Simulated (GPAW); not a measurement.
# ZrB: what the settings do to the optical spectrum

Settings are changed, step by step, from a base run on ZrB.

Main program and level: GPAW 26.7.0; DFT, revPBE, plane-wave PAW (GPAW data sets), scalar-relativistic, RPA, optical limit.

### Step 1. The structure

The structure is cubic, space group Fm-3m (No. 225). The conventional cell has a = 4.650 Å, b = 4.650 Å, c = 4.650 Å, α = 90.00°, β = 90.00°, γ = 90.00°. Nearest to Zr lie 6 B at 2.33 Å. Nearest to B lie 6 Zr at 2.33 Å. Farther neighbours are not listed.

### Step 2. Ground state

The self-consistent density comes first; it also tells whether there is a gap, which decides the occupations and the need for a Drude term.

This step: DFT, revPBE, plane-wave PAW (GPAW data sets), scalar-relativistic, ground state (GPAW 26.7.0).

Contents of gs.py:

```python
from ase import Atoms
from ase.dft.bandgap import bandgap
from gpaw import GPAW, PW, FermiDirac

atoms = Atoms(['Zr', 'B'],
              cell=[[0.000000000000, 2.325000000000, 2.325000000000],
                    [2.325000000000, 0.000000000000, 2.325000000000],
                    [2.325000000000, 2.325000000000, 0.000000000000]],
              scaled_positions=[[0.000000000000, 0.000000000000, 0.000000000000],
                                [0.500000000000, 0.500000000000, 0.500000000000]],
              pbc=[True, True, True])
atoms.calc = GPAW(mode=PW(450), xc='revPBE', kpts={'size': (8, 8, 8), 'gamma': True},
                  occupations=FermiDirac(0.05), maxiter=150, txt='gs.txt')
print('energy (eV)', atoms.get_potential_energy())
print('Fermi level (eV)', atoms.calc.get_fermi_level())
print('valence electrons', atoms.calc.get_number_of_electrons())
print('gap (eV)', bandgap(atoms.calc, output=None)[0])
print('direct gap (eV)', bandgap(atoms.calc, direct=True, output=None)[0])
atoms.calc.write('gs.gpw')
```

Launch:

```bash
$ OMP_NUM_THREADS=1 python gs.py
```

Numbers of over 12 decimals in the logs are rounded to 6 here.

Output:

```text
__  _  _
 | _ |_)|_||  |
 |__||  | ||/\| - 26.7.0

Versions:
  Python: 3.12.14
  ASE:    3.29.0
  Numpy:  2.5.5
  Scipy:  1.18.1
  Libxc:  7.0.0

Input parameters:
  mode=PW(ecut=450.000000),
  kpts=MonkhorstPack(size=(8, 8, 8), gamma=True),
  maxiter=150,
  occupations=Occupations(name='fermi-dirac', width=0.05, fixmagmom=False),
  xc=XC(name='revPBE')

Diagonalizing LCAO Hamiltonian
Converting LCAO to pw mode

[...]
| band index |      eig [eV] | occ [0-2] |
|          0 |       -36.642 |     2.000 |
|          1 |       -14.400 |     2.000 |
|          2 |       -14.400 |     2.000 |
[...]
|         11 |        13.991 |     0.000 |
|         12 |        13.991 |     0.000 |

No gap
No difference between direct/indirect transitions

--- standard output ---
energy (eV) -13.729773
Fermi level (eV) 10.178116
valence electrons 15.0
gap (eV) 0.0
direct gap (eV) 0.0
[key lines of the parts left out:]
Converged in 8 steps
Free energy:     -13.735341
dipole moment: (-16.916791, -16.916791, -16.916791)  # |e|*Ang
```

Elapsed: 8.4 s, on 1 thread of Intel Xeon Platinum 8259CL at 2.50GHz (Skylake/Cascade Lake), shared host; peak memory 0.14 GiB.

This step gave:

| Item | Value |
| --- | --- |
| energy | -13.73 eV |
| Fermi energy | 10.18 eV |
| electrons | 15 |

There are states at the Fermi level within the smearing, so the occupations stay smeared and the carriers get a Drude term.

### Step 3. Bands for the response

At the fixed density, many empty bands are solved on the mesh of the response, since the spectrum sums over them.

This step: DFT, revPBE, plane-wave PAW (GPAW data sets), scalar-relativistic, bands at fixed density (GPAW 26.7.0).

Contents of nscf.py:

```python
from ase.dft.bandgap import bandgap
from gpaw import GPAW, FermiDirac

calc = GPAW('gs.gpw').fixed_density(kpts={'size': (16, 16, 16), 'gamma': True}, nbands=29, convergence={'bands': 23},
                                    occupations=FermiDirac(0.05), txt='nscf.txt')
print('gap (eV)', bandgap(calc, output=None)[0])
print('direct gap (eV)', bandgap(calc, direct=True, output=None)[0])
print('top band over the Fermi level (eV)', min(calc.get_eigenvalues(kpt=k)[22] for k in range(len(calc.get_ibz_k_points()))) - calc.get_fermi_level())
calc.write('full.gpw', mode='all')
```

Launch:

```bash
$ OMP_NUM_THREADS=1 python nscf.py
```

Output:

```text
Diagonalizing LCAO Hamiltonian
Converting LCAO to pw mode
convergence criteria:
- Maximum integral of absolute [eigenst]ate change: 4e-08 eV^2 / valence electron
maximum number of iterations: 150

SCF iterations
|iter     |      energy | eigst |  dens |
|iter:   1||             | +2.74 |       |
|iter:   2||             | +0.73 |       |
|iter:   3||             | -0.95 |       |
|iter:   4||             | -2.91 |       |
|iter:   5||             | -4.64 |       |
|iter:   6||             | -6.55 |       |
|iter:   7||             | -7.64c|       |
SCF steps: 7
  __  _  _
 | _ |_)|_||  |
 |__||  | ||/\| - 26.7.0

Versions:
  Python: 3.12.14
  ASE:    3.29.0
  Numpy:  2.5.5
  Scipy:  1.18.1
  Libxc:  7.0.0

Input parameters:
  mode=PW(ecut=450.000000),
  convergence={'bands': 23},
  gpts=array([18, 18, 18]),
  kpts=MonkhorstPack(size=(16, 16, 16), gamma=True),
  maxiter=150,
  nbands=29,
  occupations=Occupations(name='fermi-dirac', width=0.05, fixmagmom=False),
  parallel={},
  xc=XC(name='revPBE')

--- standard output ---
gap (eV) 0.0
direct gap (eV) 0.0
top band over the Fermi level (eV) 28.628386
```

Run time: 44 s. Hardware: 1 thread; peak memory 0.19 GiB.

### Step 4. Dielectric function, RPA

Local fields let the induced charge screen the field inside the cell, which as a rule lowers ε, most along directions where the density is uneven.

This step: DFT, revPBE, plane-wave PAW (GPAW data sets), scalar-relativistic, RPA, optical limit (GPAW 26.7.0).

Contents of df.py:

```python
from gpaw.response.df import DielectricFunction

df = DielectricFunction('full.gpw', frequencies={'type': 'nonlinear', 'domega0': 0.03, 'omega2': 8},
                        ecut=50,
                        eta=0.05,
                        nbands=23,
                        rate=0.1,
                        txt='df.txt')
for direction in ['x']:
    df.get_dielectric_function(xc='RPA', direction=direction, filename=f'df_{direction}.csv')
```

Launch:

```bash
$ OMP_NUM_THREADS=1 python df.py
```

Output:

```text
Using integrator: PointIntegrator
NonLinearFrequencyDescriptor(from 0.000 to 80.325 eV, 520 points)
Nonperiodic BCs:  [False False False]
Using integrator: PointIntegrator
NonLinearFrequencyDescriptor(from 0.000 to 80.325 eV, 520 points)
Nonperiodic BCs:  [False False False]
Using integrator: PointIntegrator

Calculating chi0 body with:
    Ground state adapter containing:
    Number of spins: 1
    Number of kpoints: 4096
    Number of irreducible kpoints: 145
    Number of completely occupied states: 5
    Number of partially occupied states: 8

[...]
Integral kind: spectral function wings

Calculating drude chi0 with:
    Number of frequency points:520
    Plasma frequency decay rate: 0.1 eV

    Ground state adapter containing:
    Number of spins: 1
    Number of kpoints: 4096
    Number of irreducible kpoints: 145
    Number of completely occupied states: 5
    Number of partially occupied states: 8

Symmetries of q_c:
    Direct symmetries (Uq -> q): 48
    Indirect symmetries (TUq -> q): 0
In total 48 allowed symmetries.

145 groups of equivalent kpoints. 96.4599609375% reduction.

Integral kind: intraband
Plasma frequency:
[[7.7-0.j 0. +0.j 0. +0.j]
 [0. +0.j 7.7-0.j 0. -0.j]
 [0. +0.j 0. -0.j 7.7-0.j]]
```

The job ended after 14 s (1 thread; peak memory 0.23 GiB).

The Im ε, E ∥ x has structure finer than the step of the table below, so its rows give means over 0.5 eV, whole bins alone (the curve runs from 0.305 to 15.0 eV). Peaks (eV: height): 1.08: 26.5, 1.66: 15.4, 2.02: 13.5, 3.68: 13.0, 4.20: 12.6, 4.84: 12.2, 7.91: 13.6.

Sum at mesh points, not converged in k. Im ε, E ∥ x against photon energy; means over each step:

```
photon energy (eV)  Im ε, E ∥ x
               1.0         26.8
               1.5         13.1
               2.0         9.76
               2.5         8.40
               3.0         6.93
               3.5         10.8
               4.0         9.12
               4.5         8.86
               5.0         9.43
               5.5         8.47
               6.0         9.66
               6.5         7.81
               7.0         6.13
               7.5         5.38
               8.0         9.63
               8.5         3.07
               9.0         3.75
               9.5         3.54
              10.0         3.08
              10.5         2.97
              11.0         5.04
              11.5         4.82
              12.0         3.60
              12.5         2.15
              13.0         1.50
              13.5         1.43
              14.0        0.757
              14.5        0.682
```

### Step 5. Broadening, 0.3 eV

Only the lines' width or shape changes, not the transitions.

Edit df.py of step 4 so:

```diff
@@ -4,3 +4,3 @@
                         ecut=50,
-                        eta=0.05,
+                        eta=0.3,
                         nbands=23,
```

Launch:

```bash
$ OMP_NUM_THREADS=1 python df.py
```

Output:

```text
Using integrator: PointIntegrator
NonLinearFrequencyDescriptor(from 0.000 to 80.325 eV, 520 points)
Nonperiodic BCs:  [False False False]
Using integrator: PointIntegrator
NonLinearFrequencyDescriptor(from 0.000 to 80.325 eV, 520 points)
Nonperiodic BCs:  [False False False]
Using integrator: PointIntegrator

Calculating chi0 body with:
    Ground state adapter containing:
    Number of spins: 1
    Number of kpoints: 4096
    Number of irreducible kpoints: 145
    Number of completely occupied states: 5
    Number of partially occupied states: 8

[...]
Integral kind: spectral function wings

Calculating drude chi0 with:
    Number of frequency points:520
    Plasma frequency decay rate: 0.1 eV

    Ground state adapter containing:
    Number of spins: 1
    Number of kpoints: 4096
    Number of irreducible kpoints: 145
    Number of completely occupied states: 5
    Number of partially occupied states: 8

Symmetries of q_c:
    Direct symmetries (Uq -> q): 48
    Indirect symmetries (TUq -> q): 0
In total 48 allowed symmetries.

145 groups of equivalent kpoints. 96.4599609375% reduction.

Integral kind: intraband
Plasma frequency:
[[7.7-0.j 0. +0.j 0. +0.j]
 [0. +0.j 7.7-0.j 0. -0.j]
 [0. +0.j 0. -0.j 7.7-0.j]]
```

Elapsed: 14 s, on 1 thread; peak memory 0.23 GiB.

The Im ε has structure finer than the step of the table below, so its rows give means over 0.5 eV, whole bins alone (the curve runs from 0.305 to 15.0 eV). Peaks (eV: height): base run 1.08: 26.5, 1.66: 15.4, 2.02: 13.5, 3.68: 13.0, 4.20: 12.6, 4.84: 12.2, 7.91: 13.6; broadening, 0.3 eV 3.64: 9.22, 7.91: 7.58, 11.25: 4.56.

The runs together. Table of Im ε by photon energy; means over each step:

```
photon energy (eV)  base run  broadening, 0.3 eV
               1.0      26.8                25.3
               1.5      13.1                13.0
               2.0      9.76                9.73
               2.5      8.40                8.31
               3.0      6.93                7.75
               3.5      10.8                8.98
               4.0      9.12                8.96
               4.5      8.86                8.76
               5.0      9.43                8.49
               5.5      8.47                8.40
               6.0      9.66                8.44
               6.5      7.81                7.46
               7.0      6.13                6.35
               7.5      5.38                6.22
               8.0      9.63                6.96
               8.5      3.07                4.35
               9.0      3.75                3.80
               9.5      3.54                3.65
              10.0      3.08                3.34
              10.5      2.97                3.41
              11.0      5.04                4.28
              11.5      4.82                4.24
              12.0      3.60                3.38
              12.5      2.15                2.36
              13.0      1.50                1.73
              13.5      1.43                1.44
              14.0     0.757                1.04
              14.5     0.682               0.844
```

### Step 6. Carrier damping, 0.4 eV

The Drude term's damping is changed.

Edit df.py of step 5 so:

```diff
@@ -4,5 +4,5 @@
                         ecut=50,
-                        eta=0.3,
+                        eta=0.05,
                         nbands=23,
-                        rate=0.1,
+                        rate=0.4,
                         txt='df.txt')
```

Launch:

```bash
$ OMP_NUM_THREADS=1 python df.py
```

Output:

```text
Using integrator: PointIntegrator
NonLinearFrequencyDescriptor(from 0.000 to 80.325 eV, 520 points)
Nonperiodic BCs:  [False False False]
Using integrator: PointIntegrator
NonLinearFrequencyDescriptor(from 0.000 to 80.325 eV, 520 points)
Nonperiodic BCs:  [False False False]
Using integrator: PointIntegrator

Calculating chi0 body with:
    Ground state adapter containing:
    Number of spins: 1
    Number of kpoints: 4096
    Number of irreducible kpoints: 145
    Number of completely occupied states: 5
    Number of partially occupied states: 8

[...]
Integral kind: spectral function wings

Calculating drude chi0 with:
    Number of frequency points:520
    Plasma frequency decay rate: 0.4 eV

    Ground state adapter containing:
    Number of spins: 1
    Number of kpoints: 4096
    Number of irreducible kpoints: 145
    Number of completely occupied states: 5
    Number of partially occupied states: 8

Symmetries of q_c:
    Direct symmetries (Uq -> q): 48
    Indirect symmetries (TUq -> q): 0
In total 48 allowed symmetries.

145 groups of equivalent kpoints. 96.4599609375% reduction.

Integral kind: intraband
Plasma frequency:
[[7.7-0.j 0. +0.j 0. +0.j]
 [0. +0.j 7.7-0.j 0. -0.j]
 [0. +0.j 0. -0.j 7.7-0.j]]
```

Elapsed: 14 s, on 1 thread; peak memory 0.23 GiB.

The runs together. Im ε against photon energy; read off at these points:

```
photon energy (eV)  base run  carrier damping, 0.4 eV
              0.50       115                        -
              1.00      23.9                        -
              1.08      26.5                        -
              1.50      10.5                     19.2
              1.66      15.3                     22.0
              2.00      12.7                     16.7
              2.50      7.07                     9.20
              3.00      4.69                     5.94
              3.50      10.9                     11.7
              3.68      12.9                     13.6
              4.00      7.49                     8.03
              4.50      8.53                     8.91
              5.00      8.74                     9.02
              5.50      8.84                     9.05
              6.00      10.2                     10.3
              6.50      8.98                     9.10
              7.00      5.97                     6.07
              7.50      4.81                     4.90
              7.91      13.5                     13.6
              8.00      12.1                     12.1
              8.50      2.81                     2.87
              9.00      4.19                     4.24
              9.50      3.79                     3.83
             10.00      2.60                     2.63
             10.50      2.60                     2.64
             11.00      5.16                     5.19
             11.50      4.10                     4.12
             12.00      3.55                     3.57
             12.50      2.01                     2.03
             13.00      1.42                     1.44
             13.50      1.59                     1.60
             14.00     0.708                    0.721
             14.50     0.689                    0.700
```

### Step 7. Tetrahedron sum

Another way to do the sum over the zone.

Edit df.py of step 6 so:

```diff
@@ -6,3 +6,4 @@
                         nbands=23,
-                        rate=0.4,
+                        integrationmode='tetrahedron integration',
+                        rate=0.1,
                         txt='df.txt')
```

Launch:

```bash
$ OMP_NUM_THREADS=1 python df.py
```

Output:

```text
Using integrator: TetrahedronIntegrator
NonLinearFrequencyDescriptor(from 0.000 to 80.325 eV, 520 points)
Nonperiodic BCs:  [False False False]
Using integrator: TetrahedronIntegrator
NonLinearFrequencyDescriptor(from 0.000 to 80.325 eV, 520 points)
Nonperiodic BCs:  [False False False]
Using integrator: TetrahedronIntegrator

Calculating chi0 body with:
    Ground state adapter containing:
    Number of spins: 1
    Number of kpoints: 4096
    Number of irreducible kpoints: 145
    Number of completely occupied states: 5
    Number of partially occupied states: 8

[...]
In total 48 allowed symmetries.

145 groups of equivalent kpoints. 96.4599609375% reduction.

Calculating drude chi0 with:
    Number of frequency points:520
    Plasma frequency decay rate: 0.1 eV

    Ground state adapter containing:
    Number of spins: 1
    Number of kpoints: 4096
    Number of irreducible kpoints: 145
    Number of completely occupied states: 5
    Number of partially occupied states: 8

Symmetries of q_c:
    Direct symmetries (Uq -> q): 48
    Indirect symmetries (TUq -> q): 0
In total 48 allowed symmetries.

145 groups of equivalent kpoints. 96.4599609375% reduction.

Plasma frequency:
[[7.17-0.j 0.  +0.j 0.  +0.j]
 [0.  +0.j 7.17-0.j 0.  +0.j]
 [0.  -0.j 0.  +0.j 7.17-0.j]]
```

The job ended after 19 s (1 thread; peak memory 0.24 GiB).

The tetrahedron sum gives smoother curves; where it departs from the point sum, at least one of the two isn't converged on this mesh.

The Im ε has structure finer than the step of the table below, so its rows give means over 0.5 eV, whole bins alone (the curve runs from 0.305 to 15.0 eV). Peaks (eV: height): base run 1.08: 26.5, 1.66: 15.4, 2.02: 13.5, 3.68: 13.0, 4.20: 12.6, 4.84: 12.2, 7.91: 13.6; tetrahedron sum 3.76: 9.86, 7.91: 14.2, 11.10: 6.09.

The runs together. The Im ε by photon energy; means over each step:

```
photon energy (eV)  base run  tetrahedron sum
               1.0      26.8             30.7
               1.5      13.1             13.6
               2.0      9.76             9.96
               2.5      8.40             8.65
               3.0      6.93             7.44
               3.5      10.8             8.60
               4.0      9.12             9.63
               4.5      8.86             9.31
               5.0      9.43             9.20
               5.5      8.47             8.67
               6.0      9.66             9.21
               6.5      7.81             8.14
               7.0      6.13             6.19
               7.5      5.38             5.06
               8.0      9.63             9.37
               8.5      3.07             3.23
               9.0      3.75             3.45
               9.5      3.54             3.61
              10.0      3.08             3.20
              10.5      2.97             3.06
              11.0      5.04             4.97
              11.5      4.82             4.75
              12.0      3.60             3.94
              12.5      2.15             2.05
              13.0      1.50             1.40
              13.5      1.43             1.43
              14.0     0.757            0.873
              14.5     0.682            0.605
```

### Step 8. Results

In words: The carriers' damping of 0.1 eV is typed, not computed; it shapes the response at the lowest energies. In this version of GPAW the matrix elements of the optical limit are incomplete, which can lower ε − 1 by up to a tenth where first-row anions or d states rule, and shift it by more in d metals. GPAW's carrier term has the form −ωp²/(ω + i·rate)², which damps like twice the rate and fails at low energy, so the curves leave the lowest energies out. In the base run the sum runs over mesh points 0.15 Å⁻¹ apart with no interpolation, so peaks are partly noise of the mesh, and the Drude plasma energy, a sum over the Fermi surface, isn't converged.

[Machine, clock and banner lines and Python warnings are left out of the logs.]

[Logs are printed without paths, hosts, clocks, repeated set-up lines and the standing remarks that a program may print on its own settings, such as how far it seeks lower states.]

[Hosts, paths, dates, database ids (printed as entryN), source tags and the programs' standing remarks are cut or masked in the printed files.]
